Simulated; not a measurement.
# Inequivalent k-points of a Γ-centred 6×6×6 mesh for rhombohedral Bi₂Se₃

## Problem

Bi₂Se₃ in the space group R-3m is a layered, non-magnetic crystal with five atoms in its rhombohedral primitive cell. A ground-state calculation solves for the electrons at each point of a mesh in reciprocal space, but points related by symmetry have the same energies and need to be solved only once. The computing time is close to proportional to the number of points that remain, so that number is worth knowing before a run is started.

The mesh contains Γ and divides each reciprocal vector of the primitive cell into equal parts:

| quantity | symbol | value | unit | origin |
| --- | --- | --- | --- | --- |
| divisions along reciprocal vector 1 | $n_1$ | 6 | – | setting of the run |
| divisions along reciprocal vector 2 | $n_2$ | 6 | – | setting of the run |
| divisions along reciprocal vector 3 | $n_3$ | 6 | – | setting of the run |
| order of the point group | $∣P∣$ | 12 | – | from the space group |
| order of the group acting on k (point group with k → −k added) | $∣G∣$ | 12 | – | from the space group |
| mesh points with k ≡ −k | $F(I)$ | 8 | – | 2 for each even division and 1 for each odd one, multiplied |

1. Show which wave vectors must have the same band energies, and find the group $G$ that acts on them.
2. Estimate the number of inequivalent mesh points by a simple division. Is the estimate too low or too high?
3. Derive the exact number from the points that each operation leaves in place, and evaluate it.
4. How much work does the symmetry save, and what is left of the saving if only time reversal survives?

## Solution

### Wave vectors with equal energies

Let $\psi$ be a Bloch state with energy $E_n(\mathbf k)$, so that a lattice translation gives $T_{\mathbf a}\psi=e^{i\mathbf k\cdot\mathbf a}\psi$. Let $O$ be a space-group operation with point part $R$. It commutes with the Hamiltonian, so $O\psi$ has the same energy. Its wave vector follows from

$$
T_{\mathbf a}O\psi=O\,T_{R^{-1}\mathbf a}\psi=e^{i\mathbf k\cdot R^{-1}\mathbf a}\,O\psi=e^{i(R\mathbf k)\cdot\mathbf a}\,O\psi .
$$

Hence $E_n(R\mathbf k)=E_n(\mathbf k)$. A fractional translation in $O$ would not change this result.

Time reversal $\Theta$ also commutes with the Hamiltonian of a non-magnetic crystal, but it conjugates the phase:

$$
T_{\mathbf a}\Theta\psi=\Theta\,e^{i\mathbf k\cdot\mathbf a}\psi=e^{-i\mathbf k\cdot\mathbf a}\,\Theta\psi ,
$$

so $E_n(-\mathbf k)=E_n(\mathbf k)$. Both relations survive the strong spin–orbit coupling of bismuth, provided that $O$ and $\Theta$ act on the spin as well.

The group $G$ is therefore the point group with inversion added. Bi₂Se₃ already has an inversion centre, so time reversal adds nothing and $|G|=|P|=12$.

### The estimate for general points

The mesh has

$$
N=n_1n_2n_3=6\times6\times6=216
$$

points. A general point has $|G|$ different images, itself included. If every point were general, the number of inequivalent points would be

$$
\frac{N}{|G|}=\frac{216}{12}=18 .
$$

No point can have more than $|G|$ images, so this is a lower bound. Points on axes, on mirror planes and at certain places on the zone boundary have fewer.

### From images to fixed points

Wave vectors that differ by a reciprocal-lattice vector are the same point; this is written $\equiv$. Let $|G_{\mathbf k}|$ be the number of operations with $R\mathbf k\equiv\mathbf k$. Two operations $R$ and $R'$ give the same image of $\mathbf k$ exactly when $R^{-1}R'$ leaves $\mathbf k$ in place. Each image is thus produced $|G_{\mathbf k}|$ times, and the number of different images is $|G|/|G_{\mathbf k}|$.

If each mesh point is given the weight one over its number of images, every set of equivalent points adds up to one. Therefore

$$
N_{irr}=\sum_{\mathbf k}\frac{|G_{\mathbf k}|}{|G|}=\frac{1}{|G|}\sum_R F(R),
$$

where $F(R)$ is the number of mesh points with $R\mathbf k\equiv\mathbf k$. The last step counts the same pairs of point and operation, but operation by operation. This is Burnside's lemma.

### Counting on the rhombohedral mesh

Write $\mathbf k=(m_1\mathbf b_1+m_2\mathbf b_2+m_3\mathbf b_3)/6$, with each $m_i$ an integer from 0 to 5, taken modulo 6. The threefold axis permutes the three reciprocal vectors cyclically, and a mirror exchanges two of them. The other operations are these combined with inversion. The conditions for a fixed point, for one operation of each kind, are:

- **Identity:** no condition, so all 216 points stay.
- **Mirror:** $m_1=m_2$, with $m_3$ free, gives $6\times6=36$ points.
- **Twofold rotation:** $m_1\equiv-m_2$ and $m_3\equiv-m_3$. The second condition allows only 0 and 3, which gives $6\times2=12$ points.
- **Inversion:** each $m_i$ is 0 or 3, which gives $2\times2\times2=8$ points.
- **Threefold rotation:** $m_1=m_2=m_3$ gives 6 points.
- **Threefold rotoinversion:** $m_1\equiv-m_2\equiv m_3\equiv-m_1$ forces all three to be 0 or all three to be 3, which gives 2 points.

operations of G on this mesh, gathered by kind and by the number of mesh points that each leaves in place (from the rotation matrices in the basis of the cell: F counts the solutions of (Rᵀ − 1)k = integer vector on the mesh):

| kind of operation | number of operations | fixed points F of each | product |
| --- | --- | --- | --- |
| identity | 1 | 216 | 216 |
| mirror | 3 | 36 | 108 |
| twofold rotation | 3 | 12 | 36 |
| inversion | 1 | 8 | 8 |
| threefold rotation | 2 | 6 | 12 |
| threefold rotoinversion | 2 | 2 | 4 |

The last column adds up to

$$
\sum_R F(R)=216+108+36+8+12+4=384,
$$

and the exact number is

$$
N_{irr}=\frac{384}{12}=32 .
$$

### The saving, and what lower symmetry costs

Compared with the full mesh, the work falls by the factor

$$
\frac{N}{N_{irr}}=\frac{216}{32}=6.75,
\qquad
\eta=\frac{6.75}{12}=0.56 ,
$$

where $\eta$ is the share of the ideal twelvefold saving.

If only time reversal is left, $G$ consists of the identity and $\mathbf k\to-\mathbf k$, and the same lemma gives

$$
N_{TR}=\frac{N+F(I)}{2}=\frac{216+8}{2}=112 ,
$$

which is 3.5 times the work for the undistorted crystal.

Not every distortion costs this much. All atoms of Bi₂Se₃ lie on threefold axes. Shifting one atom of the cell along its axis, equally in every cell, can remove the inversion centre, but time reversal restores $\mathbf k\to-\mathbf k$ and the count stays at 32. A shift in a general direction leaves 112 points. A magnetic order that removes every relation between wave vectors requires all 216.

### Comparison with the program's reduction

| quantity | estimate | reference | unit | estimate less reference |
| --- | --- | --- | --- | --- |
| irreducible k-points, against the number that the program reduced the mesh to | 32 | 32 (a) | – | 0 |
| rough estimate, against the same number | 18.0 | 32 (a) | – | −14.0 (−44 %) |

(a) Full calculation: unnamed code, DFT, PBE, plane waves, PAW.

The reference is the number of points to which the program reduced the mesh before solving for the electrons. It is a count made from the same symmetry, independent of the density functional, so the exact agreement confirms the bookkeeping and says nothing about the accuracy of the band energies.

The simple division misses 14 points, and the table of operations accounts for all of them. After division by 12, the mirrors contribute 9, the twofold rotations 3, the threefold rotations 1, and the inversion and rotoinversions together 1. The mirrors dominate because each fixes a whole plane of the mesh. With $n$ divisions along each vector, the three mirrors contribute $3n^2$ to a sum whose leading term is $n^3$. Their relative correction is $3/n$, which is one half here and fades only slowly as the mesh is refined.

The count holds for a mesh that every operation maps onto itself. Unequal divisions along the three reciprocal vectors would break the threefold symmetry of the mesh, and a mesh shifted off Γ needs its fixed points counted afresh.

### A neighbouring count

The same lemma, applied only to the mesh points with $\mathbf k\equiv-\mathbf k$, gives the number of inequivalent wave vectors at which the parities of the occupied bands are needed to decide whether Bi₂Se₃ is a topological insulator. Comparing the parities at points that the count declares equivalent would test whether a calculation treats the zone boundary and the crystal symmetry consistently.

Run time: 22 s on 1 × NVIDIA H100 80GB HBM3 (shared by up to 3 runs) with 4 threads of AMD EPYC 7R13 (Zen 3), shared host (SCF and bands, PBE, Bi2Se3, 5 atoms, k-mesh 6×6×6, cutoff 420 eV).

[Starting structures of one or more of these runs were taken from the Materials Project.]
